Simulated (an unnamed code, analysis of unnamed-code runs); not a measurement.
# LaBr3 (P6_3/m), nudged elastic band: V_Br hop (3.5 Å) (q = +1)

Aim: the barrier of one jump in LaBr3 (P6_3/m) at charge +1: V_Br hop (3.5 Å). The model is a cell of 72 host atoms with 1 Br taken out; Br is the atom that moves.

Calculated with the unnamed code; plane-wave PAW DFT, PBEsol; nudged elastic band between two relaxed defect structures at fixed charge in a uniform background.

### Step 1. The structure

The cell holds 71 atoms: 18 La and 53 Br. Cell: a = 13.754 Å, b = 13.754 Å, c = 13.318 Å, α = 90.0°, β = 90.0°, γ = 120.0°. It derives from LaBr3 (space group P6_3/m). Nearest the centre at fractional (0.500, 0.500, 0.500): Br44 at 1.77 Å, La27 at 2.55 Å, La29 at 2.55 Å, Br38 at 3.14 Å, Br32 at 3.14 Å, Br70 at 3.60 Å, Br20 at 3.60 Å, La3 at 4.04 Å. The cell carries charge +1.

The cell's shortest repeat is 13.3 Å.

### Step 2. Relaxation of the start point, charge +1

The ends come first: from an unrelaxed start the top is counted from too high an energy, and the barrier comes out too low. Small random displacements break the symmetry of the ideal sites, so that the defect can distort if it gains by it. The charge of +1 is set by the electron count, and a uniform background keeps the cell neutral.

The input, qp1.start/input.yaml:

```yaml
crystal:
  lattice:
    - [11.9114944, 6.87710455, 0.0]
    - [-11.91149445, 6.87710447, 0.0]
    - [0.0, 0.0, 13.31769232]
  atoms:
    - { symbol: La, position: [0.0, 0.33333333, 0.25] }
    - { symbol: La, position: [0.33333333, 0.0, 0.25] }
    - { symbol: La, position: [0.66666667, 0.66666667, 0.25] }
    - { symbol: La, position: [0.0, 0.66666667, 0.08333333] }
    - { symbol: La, position: [0.33333333, 0.33333333, 0.08333333] }
    - { symbol: La, position: [0.66666667, 0.0, 0.08333333] }
    - { symbol: Br, position: [0.10461108, 0.59539604, 0.25] }
    - { symbol: Br, position: [0.43794441, 0.26206271, 0.25] }
    - { symbol: Br, position: [0.77127774, 0.92872937, 0.25] }
    - { symbol: Br, position: [0.1758817, 0.43794441, 0.08333333] }
    - { symbol: Br, position: [0.50921503, 0.10461108, 0.08333333] }
    - { symbol: Br, position: [0.84254837, 0.77127774, 0.08333333] }
    - { symbol: Br, position: [0.22872226, 0.07127063, 0.08333333] }
    - { symbol: Br, position: [0.56205559, 0.73793729, 0.08333333] }
    - { symbol: Br, position: [0.89538892, 0.40460396, 0.08333333] }
    - { symbol: Br, position: [0.15745163, 0.22872226, 0.25] }
    - { symbol: Br, position: [0.49078497, 0.89538892, 0.25] }
    - { symbol: Br, position: [0.8241183, 0.56205559, 0.25] }
    - { symbol: Br, position: [0.07127063, 0.84254837, 0.25] }
    - { symbol: Br, position: [0.40460396, 0.50921503, 0.25] }
    - { symbol: Br, position: [0.73793729, 0.1758817, 0.25] }
    - { symbol: Br, position: [0.26206271, 0.8241183, 0.08333333] }
    - { symbol: Br, position: [0.59539604, 0.49078497, 0.08333333] }
    - { symbol: Br, position: [0.92872937, 0.15745163, 0.08333333] }
    - { symbol: La, position: [0.0, 0.33333333, 0.58333333] }
    - { symbol: La, position: [0.33333333, 0.0, 0.58333333] }
    - { symbol: La, position: [0.66666667, 0.66666667, 0.58333333] }
    - { symbol: La, position: [0.0, 0.66666667, 0.41666667] }
    - { symbol: La, position: [0.33333333, 0.33333333, 0.41666667] }
    - { symbol: La, position: [0.66666667, 0.0, 0.41666667] }
    - { symbol: Br, position: [0.10461108, 0.59539604, 0.58333333] }
    - { symbol: Br, position: [0.43794441, 0.26206271, 0.58333333] }
    - { symbol: Br, position: [0.77127774, 0.92872937, 0.58333333] }
    - { symbol: Br, position: [0.1758817, 0.43794441, 0.41666667] }
    - { symbol: Br, position: [0.50921503, 0.10461108, 0.41666667] }
    - { symbol: Br, position: [0.84254837, 0.77127774, 0.41666667] }
    - { symbol: Br, position: [0.22872226, 0.07127063, 0.41666667] }
    - { symbol: Br, position: [0.56205559, 0.73793729, 0.41666667] }
    - { symbol: Br, position: [0.89538892, 0.40460396, 0.41666667] }
    - { symbol: Br, position: [0.15745163, 0.22872226, 0.58333333] }
    - { symbol: Br, position: [0.49078497, 0.89538892, 0.58333333] }
    - { symbol: Br, position: [0.8241183, 0.56205559, 0.58333333] }
    - { symbol: Br, position: [0.07127063, 0.84254837, 0.58333333] }
    - { symbol: Br, position: [0.40460396, 0.50921503, 0.58333333] }
    - { symbol: Br, position: [0.73793729, 0.1758817, 0.58333333] }
    - { symbol: Br, position: [0.26206271, 0.8241183, 0.41666667] }
    - { symbol: Br, position: [0.92872937, 0.15745163, 0.41666667] }
    - { symbol: La, position: [0.0, 0.33333333, 0.91666667] }
    - { symbol: La, position: [0.33333333, 0.0, 0.91666667] }
    - { symbol: La, position: [0.66666667, 0.66666667, 0.91666667] }
    - { symbol: La, position: [0.0, 0.66666667, 0.75] }
    - { symbol: La, position: [0.33333333, 0.33333333, 0.75] }
    - { symbol: La, position: [0.66666667, 0.0, 0.75] }
    - { symbol: Br, position: [0.10461108, 0.59539604, 0.91666667] }
    - { symbol: Br, position: [0.43794441, 0.26206271, 0.91666667] }
    - { symbol: Br, position: [0.77127774, 0.92872937, 0.91666667] }
    - { symbol: Br, position: [0.1758817, 0.43794441, 0.75] }
    - { symbol: Br, position: [0.50921503, 0.10461108, 0.75] }
    - { symbol: Br, position: [0.84254837, 0.77127774, 0.75] }
    - { symbol: Br, position: [0.22872226, 0.07127063, 0.75] }
    - { symbol: Br, position: [0.56205559, 0.73793729, 0.75] }
    - { symbol: Br, position: [0.89538892, 0.40460396, 0.75] }
    - { symbol: Br, position: [0.15745163, 0.22872226, 0.91666667] }
    - { symbol: Br, position: [0.49078497, 0.89538892, 0.91666667] }
    - { symbol: Br, position: [0.8241183, 0.56205559, 0.91666667] }
    - { symbol: Br, position: [0.07127063, 0.84254837, 0.91666667] }
    - { symbol: Br, position: [0.40460396, 0.50921503, 0.91666667] }
    - { symbol: Br, position: [0.73793729, 0.1758817, 0.91666667] }
    - { symbol: Br, position: [0.26206271, 0.8241183, 0.75] }
    - { symbol: Br, position: [0.59539604, 0.49078497, 0.75] }
    - { symbol: Br, position: [0.92872937, 0.15745163, 0.75] }
total_charge: 1
basis:
  ecutwfc: 420
  xc_grid: 2
hamiltonian:
  xc: pbesol
kpoints:
  mp_grid: { grid: [1, 1, 1], shift: [0.25, 0.25, 0.25] }
scf:
  occupations: { method: fixed }
  max_iter: 150
output:
  forces: true
relax:
  f_tol: 0.02
  max_steps: 70
  random_displacement: { amplitude: 0.03, seed: 8849 }
```

Command:

```
> dft run input.yaml --threads 4 --pin off --max-ram 14131MiB --backend cpu --events-out ev --progress --plain --runs-dir out
```

Numbers of over 12 decimals in the logs are rounded to 6 here.

The log of the run:

```text
[... repeated set-up lines and file paths are left out, and long positions are rounded to six places ...]
The last accepted step is kept in <dir> (removed where the run ends without a failure and the disk answers)
Engine: dft, x86_64-unknown-linux-gnu
Pseudopotentials: kind: paw
Pseudopotential: La, paw, valence charge 11, recommended cutoff 420 eV (normal), La.paw
Pseudopotential: Br, paw, valence charge 7, recommended cutoff 420 eV (normal), Br.paw
Functional definition: PBEsol
  exchange = pbesol_x
  correlation = pbesol_c
Crystal: 71 atoms, lattice volume = 2181.880 Å³
Basis set: ecut = 420 eV, 42573 PW (Γ), exchange–correlation on 192×192×180 points (8 copies of the dense FFT grid, shifted against one another)
Bands: 355, of which v1, the nominal top of the filled ones, is band 284 counted from 1 (283 counted from 0)
Symmetry: 1 space group operations
k-points: 1
Non-local potential: La, projectors of the file, l = 0: 3, l = 1: 2, l = 2: 2, l = 3: 3
Non-local potential: Br, projectors of the file, l = 0: 2, l = 1: 2, l = 2: 2
PAW form: soft (Blöchl's): semilocal exchange-correlation on the pseudo side does not see the compensation charge
PAW frozen core: La, regenerated for the run's functional, and the local potential with it (the file was generated under x = pbe(κ = 0.804, μ = 0.219515), c = pbe(β = 0.066725))
PAW frozen core: Br, regenerated for the run's functional, and the local potential with it (the file was generated under x = pbe(κ = 0.804, μ = 0.219515), c = pbe(β = 0.066725))
PAW one-centre angular grid: La, 590 points (default); XC on 64 Gauss nodes
PAW one-centre angular grid: Br, 110 points (default); XC on 64 Gauss nodes
Initial density: superposition of atomic densities (neutral atoms scaled as one to the charged cell's electrons: chi_scale 0, normalization atom), corrected by the library's trained network
Initial wavefunctions: pseudopotential atomic-orbital guess
Functional: x = pbesol(κ = 0.804, μ = 0.123457), c = pbesol(β = 0.046)
SCF iter   1: F=—  HF=-256086.248773 eV  |F-HF|=—  |Δ(HF+E_count)|=         —  Δρ=3.68e-3  dr2=4.81e-1  ethr=1.77e-3  ⟨swp⟩=8.0  Hψ=1348  notcnv=0  defer=66
preconditioner: auto → Resta (q_TF=auto, 2.180 Å⁻¹)  ε∞=4.5  [insulator: Δε(μ)=2.486 eV  Ē_g=9.823 eV  n_scr=404 (ndim 8)  ℏωp=18.3 eV  f_vac=0.076  ε∞_Penn≈4.5]
SCF iter   2: F=—  HF=-256086.228762 eV  |F-HF|=—  |Δ(HF+E_count)|=   2.00e-2  Δρ=1.73e-3  dr2=5.47e-2  ethr=8.46e-5  ⟨swp⟩=5.0  Hψ=545  notcnv=0  defer=69
SCF iter   3: F=—  HF=-256086.253872 eV  |F-HF|=—  |Δ(HF+E_count)|=   2.51e-2  Δρ=5.80e-4  dr2=6.86e-3  ethr=9.63e-6  ⟨swp⟩=5.0  Hψ=455  notcnv=0  defer=69
SCF iter   4: F=—  HF=-256086.258606 eV  |F-HF|=—  |Δ(HF+E_count)|=   4.73e-3  Δρ=9.35e-5  dr2=4.40e-4  ethr=1.21e-6  ⟨swp⟩=4.0  Hψ=625  notcnv=0  defer=69
SCF iter   5: F=—  HF=-256086.259170 eV  |F-HF|=—  |Δ(HF+E_count)|=   5.63e-4  Δρ=3.74e-5  dr2=8.77e-5  ethr=7.75e-8  ⟨swp⟩=4.0  Hψ=578  notcnv=0  defer=69
SCF iter   6: F=—  HF=-256086.259295 eV  |F-HF|=—  |Δ(HF+E_count)|=   1.25e-4  Δρ=1.62e-5  dr2=1.53e-5  ethr=1.54e-8  ⟨swp⟩=3.0  Hψ=577  notcnv=0  defer=69
SCF iter   7: F=-256086.259333 eV  HF=-256086.259330 eV  |F-HF|=2.62e-6  |Δ(HF+E_count)|=   3.53e-5  Δρ=5.47e-6  dr2=1.43e-6  ethr=1.76e-9  ⟨swp⟩=5.0  Hψ=1213  notcnv=0
SCF 1 converged in 7 iterations: F = -256086.259333 eV  dr2 = 1.43e-6
  greatest PAW one-centre occupation: 0.972 electrons in one spin orbital (limit 2), on the La atom at site 52 (counted from 0), in its partial waves of l = 0
relax step   1: F+E_penalty+E_count = -256086.25933287 eV  Δ(F+E_penalty+E_count) = +0.000e0 eV  max|allowed force component| = 8.789e-1 eV/Å  Δτ_max = 0.0000 Å  (7 SCF iters, dr2 threshold 1.00e-5 eV, accepted)
[... the SCF cycles and remarks between the steps are left out from here to the last step ...]
relax step   2: F+E_penalty+E_count = -256086.77272699 eV  Δ(F+E_penalty+E_count) = -5.134e-1 eV  max|allowed force component| = 5.604e-1 eV/Å  Δτ_max = 0.1949 Å  (7 SCF iters, dr2 threshold 4.83e-5 eV, accepted)
relax step   3: F+E_penalty+E_count = -256086.93372822 eV  Δ(F+E_penalty+E_count) = -1.610e-1 eV  max|allowed force component| = 3.820e-2 eV/Å  Δτ_max = 0.1737 Å  (5 SCF iters, dr2 threshold 1.96e-5 eV, accepted)
relax step   4: F+E_penalty+E_count = -256086.93915905 eV  Δ(F+E_penalty+E_count) = -5.431e-3 eV  max|allowed force component| = 3.309e-2 eV/Å  Δτ_max = 0.0377 Å  (7 SCF iters, accepted)
SCF iter   1: F=—  HF=-256086.941081 eV  |F-HF|=—  |Δ(HF+E_count)|=         —  Δρ=2.10e-4  dr2=1.95e-3  ethr=1.76e-6  ⟨swp⟩=5.0  Hψ=660  notcnv=0  defer=69
SCF iter   2: F=—  HF=-256086.940626 eV  |F-HF|=—  |Δ(HF+E_count)|=   4.55e-4  Δρ=1.00e-4  dr2=3.60e-4  ethr=3.43e-7  ⟨swp⟩=2.0  Hψ=637  notcnv=0  defer=68
SCF iter   3: F=—  HF=-256086.940535 eV  |F-HF|=—  |Δ(HF+E_count)|=   9.10e-5  Δρ=2.02e-5  dr2=1.22e-5  ethr=6.35e-8  ⟨swp⟩=2.0  Hψ=613  notcnv=0  defer=68
SCF iter   4: F=—  HF=-256086.939671 eV  |F-HF|=—  |Δ(HF+E_count)|=   8.64e-4  Δρ=4.32e-6  dr2=8.55e-7  ethr=2.15e-9  ⟨swp⟩=2.0  Hψ=630  notcnv=0  defer=61
SCF iter   5: F=—  HF=-256086.939672 eV  |F-HF|=—  |Δ(HF+E_count)|=   5.61e-7  Δρ=1.60e-6  dr2=1.31e-7  ethr=1.76e-11  ⟨swp⟩=5.0  Hψ=1370  notcnv=0
SCF iter   6: F=-256086.939672 eV  HF=-256086.939672 eV  |F-HF|=2.21e-8  |Δ(HF+E_count)|=   1.63e-7  Δρ=5.44e-7  dr2=1.70e-8  ethr=1.76e-11  ⟨swp⟩=4.0  Hψ=1203  notcnv=0
SCF 5 converged in 6 iterations: F = -256086.939672 eV  dr2 = 1.70e-8
relax step   5: F+E_penalty+E_count = -256086.93967200 eV  Δ(F+E_penalty+E_count) = -5.130e-4 eV  max|allowed force component| = 1.866e-2 eV/Å  Δτ_max = 0.0112 Å  (6 SCF iters, accepted)
SCF converged after 6 iterations
Free energy (F): -256086.939672 eV
Harris-Foulkes:  -256086.939672 eV  (|F-HF|=2.21e-8)
Internal energy: -256086.939672 eV  (E = F + TS)
E sigma→0 (E₀):  -256086.939672 eV
Fermi energy:    4.573725 eV
--- Per-component energies (eV) ---
  E_band       = -2074.548088
  E_kinetic    = 10511.146360
  E_local      = -21599.958853  (includes V_loc(G=0)·N_el)
  E_nonlocal   = 5508.045536
  E_hartree    = 6738.577046
  E_xc         = -16357.382512
  E_vxc        = -8161.728828  (∫ρ·V_xc dr)
  E_paw        = -212682.527650  (= ΣΔE_a)
  E_vpaw       = -1809.205188  (= ΣTr[D̂ρ^β])
  E_aug_tail   = -0.000013  (compensation charges beyond the density's cutoff)
  E_ewald      = -28212.781084
  E_core_change = 7.941498  (= ΣΔE_core)
  E_smearing   = -0.000000  (= −TS)
  E_closure    = -0.000000  (closes the sum)
  E_deformation_potential = 12.425225  (in the stress; not in F)
  Σ components = -256086.939672   (vs F -256086.939672, Δ=0.00e0)
--- Forces (eV/Å), atoms counted from 1 ---
  atom   1  La     0.00217161    -0.00074613    -0.00312174
  atom   2  La    -0.00445093     0.00281288    -0.00354532
  atom   3  La     0.00032322     0.00013259    -0.00344865
  [... 16 atoms left out ...]
  atom  20  Br    -0.00162830     0.01110021     0.00497803
  [... 6 atoms left out ...]
  atom  27  La    -0.00013046     0.00048806     0.00369201
  [... 1 atom left out ...]
  atom  29  La     0.00157433    -0.01135960    -0.00048102
  [... 2 atoms left out ...]
  atom  32  Br     0.00058423     0.00163743    -0.00223618
  [... 5 atoms left out ...]
  atom  38  Br     0.00599632    -0.00620054     0.00064712
  [... 3 atoms left out ...]
  atom  42  Br    -0.00496519    -0.00372641    -0.00199021
  [... 1 atom left out ...]
  atom  44  Br    -0.00206115     0.01164603    -0.00534073
  [... 7 atoms left out ...]
  atom  52  La     0.00453182    -0.01865854     0.01439510
  [... 17 atoms left out ...]
  atom  70  Br     0.00016651     0.00365531    -0.00115458
  [... 1 atom left out ...]
  max |Σ_I F_I| component: 8.07e-5 eV/Å
--- Relaxed structure (5 steps of the walk, 5 accepted, 0 SCFs on fresh bases) ---
  F+E_penalty+E_count = -256086.93967200 eV   max|allowed force component| = 1.866e-2 eV/Å
  atoms:
    - { symbol: La, position: [-0.001724, 0.333311, 0.249815] }
    - { symbol: La, position: [0.332534, -0.002986, 0.250561] }
    - { symbol: La, position: [0.674536, 0.679052, 0.240677] }
    [... 16 atoms left out ...]
    - { symbol: Br, position: [0.419247, 0.503729, 0.266074] }
    [... 6 atoms left out ...]
    - { symbol: La, position: [0.674655, 0.679121, 0.593328] }
    [... 1 atom left out ...]
    - { symbol: La, position: [0.311194, 0.312477, 0.417063] }
    [... 2 atoms left out ...]
    - { symbol: Br, position: [0.437001, 0.260689, 0.576664] }
    [... 5 atoms left out ...]
    - { symbol: Br, position: [0.569408, 0.736611, 0.417024] }
    [... 3 atoms left out ...]
    - { symbol: Br, position: [0.816171, 0.560399, 0.582157] }
    [... 1 atom left out ...]
    - { symbol: Br, position: [0.419177, 0.503695, 0.568093] }
    [... 7 atoms left out ...]
    - { symbol: La, position: [0.335886, 0.334220, 0.749264] }
    [... 17 atoms left out ...]
    - { symbol: Br, position: [0.596625, 0.492955, 0.750855] }
    [... 1 atom left out ...]
```

Run time: 1.9 min. Hardware: 4 threads of Intel Xeon 6975P-C (Granite Rapids), shared host; peak memory 3.9 GiB; 6.8 min of CPU time.

Relaxation path:

```
step  energy less that of the first step (eV)  largest force component (eV/Å)
   1                                   0.0000                          0.8789
   2                                  -0.5134                          0.5604
   3                                  -0.6744                          0.0382
   4                                  -0.6798                          0.0331
   5                                  -0.6803                          0.0187
```

The atoms that moved most (Å, from the sites as typed, ahead of the random displacement, the mean shift of all atoms taken out):

```
atom      dx      dy      dz  length
Br20   0.239   0.064   0.209   0.324
Br44   0.238   0.063  -0.208   0.322
La29  -0.017  -0.294   0.000   0.295
La27  -0.054   0.142   0.128   0.199
 La3  -0.055   0.141  -0.129   0.198
Br37   0.016  -0.131   0.000   0.132
Br38   0.102   0.043   0.000   0.111
Br16  -0.005  -0.078  -0.068   0.104
```

Neighbours of Br44 at the end:

```
atom  distance (Å)
La29         3.043
La27         3.131
La52         3.146
Br38         3.458
Br32         3.473
Br70         3.502
Br34         3.616
Br61         3.718
```

This step gave:

```yaml
free_energy: -256086.9397 eV
r_m_s_move_of_the_farther_half_of_the_atoms: 0.03584 Å
largest_move_from_the_ideal_geometry_of_this_structure_a_common_shift_of_the_far_atoms_taken_out: 0.3300 Å
```

The relaxation gained 0.680 eV and ended with a largest force component of 0.019 eV/Å.

(Continued in part 2 of 5.)

[Logs are printed without paths, hosts, clocks, repeated set-up lines and the standing remarks that a program may print on its own settings, such as how far it seeks lower states.]

[Hosts, paths, dates, database ids (printed as entryN), source tags and the programs' standing remarks are cut or masked in the printed files.]
